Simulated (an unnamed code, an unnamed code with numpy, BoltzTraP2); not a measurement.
# Rb3Sb: electron mobility, polar optical against temperature, fitted and tested on a withheld row

System: Rb3Sb, 3 Rb and 1 Sb in the cell, space group Fm-3m. Cell as run: a = 6.185, b = 6.185, c = 6.185 Å, angles 60.0, 60.0, 60.0°, 4 atoms. From the study “Rb3Sb: polar coupling, polarons and model mobilities”.

Method: DFT PBEsol, scalar-relativistic, plane waves, PAW (unnamed code). Settings shared by all rows: cutoff 420 eV. The relaxation-time mobilities include in-scattering, computed again from the inputs after a first pass without it. The continuum model cannot tell whether a carrier traps itself on a few atoms, as holes do in many halides and oxides. Two models stand side by side: the polaron model dresses the carrier and counts polar modes alone, while the relaxation-time model keeps the bare mass and adds acoustic and impurity scattering, so their mobilities need not agree. Hellwarth's formula also reads low where kT is well under the phonon energy, by about 3kT/2ħω. These are closed-form models on parabolic, isotropic bands, good for trends.

Models at n = N_ionised = 1e16 cm^-3; no intervalley or optical deformation scattering.

Results; the value marked ? is withheld:

| temperature (K) | electron mobility, polar optical (cm²/Vs) |
| --- | --- |
| 100 | 1180 |
| 150 | 772 |
| 200 | 626 |
| 300 | ? |
| 400 | 427 |
| 500 | 382 |
| 700 | 323 |

**Question.** What electron mobility, polar optical should the row at temperature = 300 K hold? Fit a suitable law to the other rows.

**Law.** Phonon-limited mobilities often follow a power of the temperature over a limited range, a straight line of ln μ against ln T. Only rows from 200 K up are used. In symbols, ln μ = c0 + c1 ln T, with electron mobility, polar optical in cm²/Vs.

**Fit.** Least squares on 4 rows: the means are 6.01388 for ln T and 6.05483 for ln μ; the sums about the means are Sxx = 0.841449 and Sxy = -0.446079. So c1 = Sxy/Sxx = -0.53013 and c0 = 6.05483 − c1 × 6.01388 = 9.243.

| temperature (K) | ln T | ln μ | computed | fit | computed − fit |
| --- | --- | --- | --- | --- | --- |
| 200 | 5.2983 | 6.4394 | 626 | 622.8 | 3.2 |
| 400 | 5.9915 | 6.0568 | 427 | 431.3 | -4.3 |
| 500 | 6.2146 | 5.9454 | 382 | 383.2 | -1.2 |
| 700 | 6.5511 | 5.7777 | 323 | 320.6 | 2.4 |

The exponent is c1 = -0.53, so μ goes as T^-0.53 over this range.

**Prediction.** At temperature = 300 K, ln T = 5.7038, the fit gives ln μ = 6.2192, so the law predicts 502.3 cm²/Vs. The computed value is 495 cm²/Vs, 7.3 below the prediction (1.5 % of it). The row lies between fitted rows, so this is an interpolation.

Measured cost of this study's runs, whether or not they are used above (PBEsol, Rb3Sb, 4 atoms), all on 2 threads of Arm Neoverse V2, shared host:

| program | run | k-mesh | cutoff | dense mesh | runs | wall time |
| --- | --- | --- | --- | --- | --- | --- |
| unnamed code | SCF | 4×4×4 | 420 eV | – | 1 | 0.99 s |
| unnamed code | cell relaxation | 8×8×8 | 420 eV | – | 2 | 11 s each |
| unnamed code | SCF, dense-mesh levels and bands, from a saved state | 8×8×8 | 420 eV | 12×12×12 | 1 | 9.7 s |
| unnamed code | SCF and states at listed k-points, from a saved state | 8×8×8 | 420 eV | – | 1 | 15 s |
| BoltzTraP2 | BoltzTraP2 interpolation and integration | – | – | 12×12×12 | 2 | 3.1 to 3.4 s each |
| unnamed code | SCF and states at listed k-points | 6×6×6 | 420 eV | – | 4 | 2.4 to 4 s each |
| unnamed code | SCF | 6×6×6 | 420 eV | – | 1 | 28 s |
| unnamed code | relaxation of atoms and states at listed k-points | 6×6×6 | 420 eV | – | 2 | 9.4 to 9.7 s each |
| unnamed code | DFPT phonons | 8×8×8 | 420 eV | – | 1 | 2.7 min |
| unnamed code | SCF | 8×8×8 | 1088.5 eV | – | 1 | 15 s |
| unnamed code | SCF, dense-mesh levels and bands, from a saved state | 8×8×8 | 1088.5 eV | 12×12×12 | 1 | 42 s |
| unnamed code | SCF and states at listed k-points, from a saved state | 8×8×8 | 1088.5 eV | – | 1 | 67 s |

[Hosts, paths, dates, database ids (printed as entryN), source tags and the programs' standing remarks are cut or masked in the printed files.]
